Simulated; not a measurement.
**Cost against accuracy in the optics of ZnH2O2 (model structure)**

Settings are changed, step by step, from a base run on ZnH2O2 (model structure). The cell was made here by substitution or stacking, whether or not such a phase is known.

Main program and level: unnamed code; DFT, PBE, plane-wave PAW, default files, scalar-relativistic, independent-particle optical response without local fields.

## (1) The structure

The cell holds 5 atoms: 1 Zn, 2 O and 2 H. Its edges and angles: a = 2.987 Å, b = 2.987 Å, c = 31.348 Å, α = 90.0°, β = 90.0°, γ = 60.0°. All Mg replaced by Zn in a single layer of MgH2O2. Vacuum lies along c. The height across the vacuum is the one that the program set for its solve, not the one typed.

## (2) Relaxation

The structure was built or cut out here, so it is relaxed before any spectrum is computed.

This step: DFT, PBE, plane-wave PAW, default files, scalar-relativistic, relaxation.

input.yaml

```yaml
crystal:
  lattice:
    - [2.98731104, 0.0, 0.0]
    - [1.49365552, 2.58708725, 0.0]
    - [0.0, 0.0, 19.9770838]
  atoms:
    - { symbol: Zn, position: [0.3333, 0.3333, 0.5] }
    - { symbol: O, position: [0.0, 0.0, 0.54964773] }
    - { symbol: O, position: [0.6666, 0.6666, 0.45035227] }
    - { symbol: H, position: [0.9717, 0.9717, 0.59446009] }
    - { symbol: H, position: [0.6949, 0.6949, 0.40553991] }
  periodic: [true, true, false]
kpoints:
  mp_grid: { grid: [10, 10, 1] }
scf:
  occupations: { method: fermi_dirac, width: 0.05 }
hamiltonian:
  xc: pbe
  pseudopotentials: { kind: paw }
output:
  forces: true
  stress: true
relax:
  f_tol: 0.02
  max_steps: 50
  cell: {}
```

The run is started by

```bash
> dft run input.yaml --threads 4 --pin off --max-ram 8192MiB --backend cpu --events-out ev --progress --plain --runs-dir out
```

Numbers of over 12 decimals in the logs are rounded to 6 here.

What it wrote:

```text
[...]
cell:  # Å, volume = 284.3783 Å³
    - [3.236635, 0.000215272, 0]
    - [1.618504, 2.802900, 0]
    - [0, 0, 31.348149]
  atoms:
    - { symbol: Zn, position: [0.333300, 0.3333, 0.318633] }
    - { symbol: O, position: [2.4840031117319123e-5, 2.4840031117318963e-5, 0.351487] }
    - { symbol: O, position: [0.666575, 0.666575, 0.285779] }
    - { symbol: H, position: [0.999666, 0.999666, 0.382341] }
    - { symbol: H, position: [0.666934, 0.666934, 0.254924] }
[key lines of the parts left out:]
SCF converged after 7 iterations
Free energy (F): -4486.219430 eV
Fermi energy:    -2.750875 eV
P = ½ c Tr σ = -0.0209 N/m
```

It took 14 s on 4 threads of Intel Xeon 6975P-C (Granite Rapids), shared host; peak memory 0.7 GiB.

With the open boundary the program solves in a cell lengthened to 31.3 Å along the normal; volumes below are of that cell.

Relaxation path:

| step | energy less that of the first step (eV) | largest force component (eV/Å) | volume (Å³) |
| --- | --- | --- | --- |
| 1 | 0.0000 | 3.5632 | 242.27 |
| 2 | -0.5690 | 0.7023 | 256.03 |
| 3 | -0.7120 | 0.1156 | 271.66 |
| 4 | -0.7201 | 0.0350 | 277.54 |
| 5 | -0.7220 | 0.0245 | 276.82 |
| 6 | -0.7221 | 0.0024 | 276.80 |
| 7* | -0.7949 | 0.0104 | 276.80 |
| 8 | -0.7983 | 0.0033 | 282.00 |
| 9 | -0.7966 | 0.0397 | 284.43 |
| 10 | -0.7967 | 0.0102 | 284.38 |
| 11* | -0.8043 | 0.0109 | 284.38 |

Relaxation steps marked * repeat the geometry before them on a plane-wave basis chosen anew for their cell, so energy and pressure can jump there.

Forces are held to the 4 operations that the run works with; a distortion that breaks them can't arise in this run.

| cell as run | before | after | change |
| --- | --- | --- | --- |
| a (Å) | 2.987 | 3.237 | +8.3 % |
| b (Å) | 2.987 | 3.237 | +8.3 % |

The atoms that moved most (Å, along periodic axes as changes of fractional coordinates times the final cell, across vacuum about the mean position):

| atom | dx | dy | dz | length |
| --- | --- | --- | --- | --- |
| H4 | 0.136 | 0.078 | 0.110 | 0.192 |
| H5 | -0.136 | -0.078 | -0.110 | 0.192 |
| O2 | 0.000 | 0.000 | 0.038 | 0.038 |
| O3 | 0.000 | 0.000 | -0.038 | 0.038 |

The relaxation ends with a largest force component of 0.011 eV/Å.

## (3) Spectrum

With the density converged, the vertical transitions are summed over the zone.

This step: DFT, PBE, plane-wave PAW, default files, scalar-relativistic, independent-particle optical response without local fields.

input.yaml

```yaml
crystal:
  lattice:
    - [3.236634531, 0.0002152719, 0.0]
    - [1.6185036964, 2.8029000906, 0.0]
    - [0.0, 0.0, 18.99]
  atoms:
    - { symbol: Zn, position: [0.3333, 0.3333, 0.5] }
    - { symbol: O, position: [2.484e-05, 2.484e-05, 0.5542344244] }
    - { symbol: O, position: [0.66657516, 0.66657516, 0.4457655756] }
    - { symbol: H, position: [0.9996658342, 0.9996658342, 0.6051684385] }
    - { symbol: H, position: [0.6669341658, 0.6669341658, 0.3948315615] }
kpoints:
  mp_grid: { grid: [9, 9, 1] }
scf:
  occupations: { method: fixed }
hamiltonian:
  xc: pbe
  pseudopotentials: { kind: paw }
output:
  optics:
    e_range: [0, 12]
    de: 0.05
    sigma: 0.05
    nscf_kmesh: { grid: [14, 14, 1] }
    bands: { spectra_wanted_up_to: 12 }
```

What it wrote:

```text
[...]
Crystal: 5 atoms, lattice volume = 172.270 Å³
Basis set: ecut = 420 eV, 3447 PW (Γ)
Bands: 18, of which v1, the nominal top of the filled ones, is band 13 counted from 1 (12 counted from 0)
[...]
k-points: 25 of 81
[...]
SCF 1 converged in 10 iterations: F = -4486.219508 eV  dr2 = 2.51e-13
[...]
SCF converged after 10 iterations
Free energy (F): -4486.219508 eV
[...]
Fermi energy:    -2.033283 eV
[...]
(head of the table of spectra)
# eps_inf(xx yy zz) = 1.622616 1.622603 1.560012
# eps_inf_bands = all
# eps_inf_summed_bands(xx yy zz) = 1.553178 1.553166 1.498616
# eps_inf_completed(xx yy zz) = 1.622616 1.622603 1.560012
# k_sum = mesh_cells
# eps2_relative_error = 0.0024
# eps_inf_relative_error = 0.0051
# f_sum_n_eff(xx yy zz) = 7.476903 7.476610 9.327048 of n_electrons = 26.000000
# f_sum_n_eff_momentum_only(xx yy zz) = 7.372422 7.372442 9.139388
# n_bands = 38
# n_bands_set_by = photon_energy
# valid_up_to_ev = 16.329946
# evaluated_top_ev = 40.050000
# all_electron_strengths = true
# band_completion = completed
# lanczos_steps = 10
# wanted_up_to_ev = 12.000000
# change_inside_cells = 0.0007 (estimated)
```

Run time: 12 s. Hardware: 4 threads; peak memory 1 GiB; 45 s of CPU time.

This step gave:

| Property | Result |
| --- | --- |
| static polarisability along x | 0.9409 Å |
| onset (0.5 % absorbance, or the direct gap if higher) | 3.114 eV |
| strongest absorbance peak | 9.242 eV |
| peak absorbance | 6.505 % |
| least direct gap on the mesh | 2.365 eV |
| bands summed | 38 |
| spectra valid up to | 16.33 eV |
| program's estimate of the k-sum error in Im epsilon | 0.24 % |
| electrons in the f-sum | 7.477 |

Absorbance of the free sheet, E ∥ x or y against photon energy; read off at these points:

| photon energy (eV) | absorbance of the free sheet, E ∥ x or y (%) |
| --- | --- |
| 2.250 | 0 |
| 2.500 | 0.0828 |
| 2.750 | 0.186 |
| 3.000 | 0.264 |
| 3.250 | 0.875 |
| 3.400 | 2.29 |
| 3.500 | 2.17 |
| 3.750 | 1.83 |
| 4.000 | 1.54 |
| 4.250 | 1.34 |
| 4.500 | 1.19 |
| 4.750 | 1.06 |
| 5.000 | 1.18 |
| 5.250 | 1.60 |
| 5.500 | 1.48 |
| 5.750 | 1.40 |
| 6.000 | 1.40 |
| 6.250 | 2.42 |
| 6.500 | 2.81 |
| 6.750 | 2.20 |
| 7.000 | 3.29 |
| 7.250 | 3.10 |
| 7.500 | 3.07 |
| 7.750 | 3.08 |
| 8.000 | 3.65 |
| 8.250 | 4.08 |
| 8.500 | 5.62 |
| 8.750 | 5.31 |
| 9.000 | 5.83 |
| 9.250 | 6.50 |
| 9.500 | 6.03 |
| 9.750 | 5.38 |
| 10.000 | 5.49 |
| 10.250 | 5.78 |
| 10.500 | 4.85 |
| 10.750 | 5.54 |
| 10.850 | 6.45 |
| 11.000 | 5.99 |
| 11.250 | 5.16 |
| 11.500 | 5.29 |
| 11.550 | 5.72 |
| 11.750 | 4.78 |
| 12.000 | 4.90 |

The most distinct maxima of the absorbance of the free sheet, E ∥ x or y lie at 3.40, 9.25 and 10.85 eV, the highest at 9.25 eV. 

## (4) Spin-orbit coupling

Does spin-orbit coupling matter here? It needs spinor wave functions, so it costs several times more.

This step: DFT, PBE, plane-wave PAW, default files, with spin-orbit coupling, independent-particle optical response without local fields.

input.yaml: that of step 3 with these lines changed.

```diff
@@ -17,3 +17,6 @@
   xc: pbe
-  pseudopotentials: { kind: paw }
+  pseudopotentials: { kind: paw_fr }
+magnetization:
+  noncollinear: true
+  spin_orbit: true
 output:
```

What it wrote:

```text
[...]
Crystal: 5 atoms, lattice volume = 172.270 Å³
Basis set: ecut = 420 eV, 3447 PW (Γ)
Bands: 36, of which v1, the nominal top of the filled ones, is band 26 counted from 1 (25 counted from 0)
[...]
k-points: 25 of 81
[...]
SCF 1 converged in 12 iterations: F = -4486.288578 eV  dr2 = 3.61e-13
[...]
SCF converged after 12 iterations
Magnetization: |M| = 0.0000 μB,  M = (+0.0000, +0.0000, +0.0000) μB
[...]
Free energy (F): -4486.288578 eV
[...]
Fermi energy:    -2.016715 eV
[...]
(head of the table of spectra)
# eps_inf(xx yy zz) = 1.622749 1.622731 1.560216
# eps_inf_bands = all
# eps_inf_summed_bands(xx yy zz) = 1.552189 1.552175 1.497491
# eps_inf_completed(xx yy zz) = 1.622749 1.622731 1.560216
# k_sum = mesh_cells
# eps2_relative_error = 0.0025
# eps_inf_relative_error = 0.0052
# f_sum_n_eff(xx yy zz) = 7.418185 7.417804 9.262794 of n_electrons = 26.000000
# f_sum_n_eff_momentum_only(xx yy zz) = 7.323801 7.323378 9.085604
# n_bands = 75
# n_bands_set_by = photon_energy
# valid_up_to_ev = 16.318194
# evaluated_top_ev = 40.050000
# all_electron_strengths = true
# band_completion = completed
# lanczos_steps = 10
# wanted_up_to_ev = 12.000000
# change_inside_cells = 0.0007 (estimated)
```

Run time: 91 s. Hardware: 4 threads; peak memory 2.1 GiB; 5.6 min of CPU time.

Read-outs, printed or worked out from the files:

* static polarisability along x: 0.9411 Å
* onset (0.5 % absorbance, or the direct gap if higher): 3.111 eV
* strongest absorbance peak: 9.236 eV
* peak absorbance: 6.493 %
* least direct gap on the mesh: 2.348 eV
* bands summed: 75
* spectra valid up to: 16.32 eV
* program's estimate of the k-sum error in Im epsilon: 0.25 %
* electrons in the f-sum: 7.418

The absorbance of the free sheet has structure finer than the step of the table below, so its rows give means over 0.5 eV, whole bins alone (the curve runs from 0 to 12 eV). Peaks (eV: height): base run 3.40: 2.29, 9.25: 6.50, 10.85: 6.45; spin-orbit coupling 3.40: 2.28, 9.25: 6.49, 10.85: 6.47.

The runs together. The absorbance of the free sheet by photon energy; means over each step:

| photon energy (eV) | base run (%) | spin-orbit coupling (%) |
| --- | --- | --- |
| 2.0 | 0 | 0 |
| 2.5 | 0.0817 | 0.0824 |
| 3.0 | 0.399 | 0.402 |
| 3.5 | 1.92 | 1.91 |
| 4.0 | 1.56 | 1.56 |
| 4.5 | 1.19 | 1.19 |
| 5.0 | 1.32 | 1.32 |
| 5.5 | 1.49 | 1.49 |
| 6.0 | 1.71 | 1.71 |
| 6.5 | 2.50 | 2.50 |
| 7.0 | 2.96 | 2.97 |
| 7.5 | 3.10 | 3.10 |
| 8.0 | 3.53 | 3.53 |
| 8.5 | 5.04 | 5.03 |
| 9.0 | 5.92 | 5.93 |
| 9.5 | 5.92 | 5.91 |
| 10.0 | 5.61 | 5.61 |
| 10.5 | 5.15 | 5.16 |
| 11.0 | 5.88 | 5.90 |
| 11.5 | 5.32 | 5.28 |

The static polarisability stays at 0.941 Å, the least direct gap goes from 2.36 to 2.35 eV, the onset stays at 3.11 eV and the strongest peak stays at 9.24 eV, at 7.5 times the base run's time.

## (5) Cutoff, 300 eV

The plane-wave cutoff bounds the basis of the wave functions.

This step: DFT, PBE, plane-wave PAW, default files, scalar-relativistic, independent-particle optical response without local fields.

input.yaml: that of step 4 with these lines changed.

```diff
@@ -17,6 +17,5 @@
   xc: pbe
-  pseudopotentials: { kind: paw_fr }
-magnetization:
-  noncollinear: true
-  spin_orbit: true
+  pseudopotentials: { kind: paw }
+basis:
+  ecutwfc: 300
 output:
```

What it wrote:

```text
Warning: basis.ecutwfc = 300 eV is below the records' recommended 420 eV, and the density's cutoff is lower with it unless basis.ecutrho_ratio is high enough to keep the records' density cutoff: compare with a run at a higher cutoff
[...]
Crystal: 5 atoms, lattice volume = 172.270 Å³
Basis set: ecut = 300 eV, 2039 PW (Γ)
Bands: 18, of which v1, the nominal top of the filled ones, is band 13 counted from 1 (12 counted from 0)
[...]
k-points: 25 of 81
[...]
SCF 1 converged in 9 iterations: F = -4485.125356 eV  dr2 = 5.46e-12
[...]
SCF converged after 9 iterations
Free energy (F): -4485.125356 eV
[...]
Fermi energy:    -2.085792 eV
[...]
(head of the table of spectra)
# eps_inf(xx yy zz) = 1.620399 1.620378 1.557840
# eps_inf_bands = all
# eps_inf_summed_bands(xx yy zz) = 1.550879 1.550859 1.496333
# eps_inf_completed(xx yy zz) = 1.620399 1.620378 1.557840
# k_sum = mesh_cells
# eps2_relative_error = 0.0009
# eps_inf_relative_error = 0.0055
# f_sum_n_eff(xx yy zz) = 7.425918 7.425514 9.268192 of n_electrons = 26.000000
# f_sum_n_eff_momentum_only(xx yy zz) = 7.392323 7.392247 9.187220
# n_bands = 38
# n_bands_set_by = photon_energy
# valid_up_to_ev = 16.277217
# evaluated_top_ev = 40.100000
# all_electron_strengths = true
# band_completion = completed
# lanczos_steps = 8
# wanted_up_to_ev = 12.000000
# change_inside_cells = 0.0007 (estimated)
```

Run time: 7.3 s. Hardware: 4 threads; peak memory 0.88 GiB.

Numbers from this step:

| Item | Value |
| --- | --- |
| static polarisability along x | 0.9375 Å |
| onset (0.5 % absorbance, or the direct gap if higher) | 3.145 eV |
| strongest absorbance peak | 9.401 eV |
| peak absorbance | 6.718 % |
| least direct gap on the mesh | 2.387 eV |
| bands summed | 38 |
| spectra valid up to | 16.28 eV |
| program's estimate of the k-sum error in Im epsilon | 0.09 % |
| electrons in the f-sum | 7.426 |

The absorbance of the free sheet has structure finer than the step of the table below, so its rows give means over 0.25 eV, whole bins alone (the curve runs from 0 to 12 eV). Peaks (eV: height): base run 3.400: 2.29, 9.250: 6.50, 10.850: 6.45; cutoff, 300 eV 3.400: 2.30, 9.400: 6.72, 10.150: 6.10, 10.900: 6.14, 11.600: 6.09.

The runs together. The absorbance of the free sheet by photon energy; means over each step:

| photon energy (eV) | base run (%) | cutoff, 300 eV (%) |
| --- | --- | --- |
| 2.00 | 0 | 0 |
| 2.25 | 0.00231 | 0.00109 |
| 2.50 | 0.0802 | 0.0724 |
| 2.75 | 0.185 | 0.182 |
| 3.00 | 0.304 | 0.280 |
| 3.25 | 1.12 | 1.22 |
| 3.50 | 2.15 | 2.14 |
| 3.75 | 1.83 | 1.80 |
| 4.00 | 1.55 | 1.54 |
| 4.25 | 1.34 | 1.34 |
| 4.50 | 1.18 | 1.18 |
| 4.75 | 1.06 | 1.08 |
| 5.00 | 1.29 | 1.51 |
| 5.25 | 1.61 | 1.50 |
| 5.50 | 1.48 | 1.40 |
| 5.75 | 1.41 | 1.34 |
| 6.00 | 1.55 | 1.74 |
| 6.25 | 2.40 | 2.35 |
| 6.50 | 2.62 | 2.56 |
| 6.75 | 2.31 | 2.30 |
| 7.00 | 3.18 | 3.14 |
| 7.25 | 3.13 | 3.05 |
| 7.50 | 3.11 | 3.01 |
| 7.75 | 3.09 | 3.06 |
| 8.00 | 3.55 | 3.59 |
| 8.25 | 4.14 | 4.02 |
| 8.50 | 5.29 | 5.27 |
| 8.75 | 5.38 | 5.33 |
| 9.00 | 5.89 | 5.79 |
| 9.25 | 6.42 | 6.43 |
| 9.50 | 5.95 | 6.02 |
| 9.75 | 5.43 | 5.31 |
| 10.00 | 5.59 | 5.58 |
| 10.25 | 5.63 | 5.73 |
| 10.50 | 4.99 | 4.85 |
| 10.75 | 5.60 | 5.50 |
| 11.00 | 6.03 | 5.92 |
| 11.25 | 5.30 | 5.21 |
| 11.50 | 5.49 | 5.61 |
| 11.75 | 4.82 | 4.92 |

The static polarisability goes from 0.941 to 0.938 Å, the least direct gap goes from 2.36 to 2.39 eV, the onset goes from 3.11 to 3.15 eV and the strongest peak goes from 9.24 to 9.40 eV, in 60 % of the base run's time.

## (6) The ladder

Times are for 4 threads of Intel Xeon 6975P-C (Granite Rapids), shared host. The runs compared:

| no. | run | strongest absorbance peak (eV) | least direct gap on the mesh (eV) | static polarisability along x (Å) | onset (0.5 % absorbance, or the direct gap if higher) (eV) | time | memory (GiB) |
| --- | --- | --- | --- | --- | --- | --- | --- |
| 1 | spectrum | 9.242 | 2.365 | 0.9409 | 3.114 | 12 s | 1.0 |
| 2 | spin-orbit coupling | 9.236 | 2.348 | 0.9411 | 3.111 | 91 s | 2.1 |
| 3 | cutoff, 300 eV | 9.401 | 2.387 | 0.9375 | 3.145 | 7.3 s | 0.88 |

## (7) Outcome

```json
{
  "static polarisability along x": "0.941 Å",
  "onset (0.5 % absorbance, or the direct gap if higher)": "3.11 eV",
  "strongest absorbance peak": "9.24 eV",
  "peak absorbance": "6.50 %"
}
```

What this shows: The static polarisability changes by under 1 % in “cutoff, 300 eV” and “spin-orbit coupling”. The absorbance passes 0.5 % only at 3.11 eV, 0.75 eV above the least direct gap: the lowest transitions are weak or forbidden for this polarisation, or few states take part. Excitons and phonon-assisted transitions are missing, and so are local fields; PBE gaps are as a rule too small, which pulls the onset down and the polarisability up. In the base run ε includes the program's bounded estimate of what the bands above those summed add. In the base run the cell is 19.0 Å high, and the in-plane polarisability is (ε − 1) times that height over 4π; a run in another cell uses its own height.

[Logs are printed without paths, hosts, clocks, repeated set-up lines and the standing remarks that a program may print on its own settings, such as how far it seeks lower states.]

[Hosts, paths, dates, database ids (printed as entryN), source tags and the programs' standing remarks are cut or masked in the printed files.]
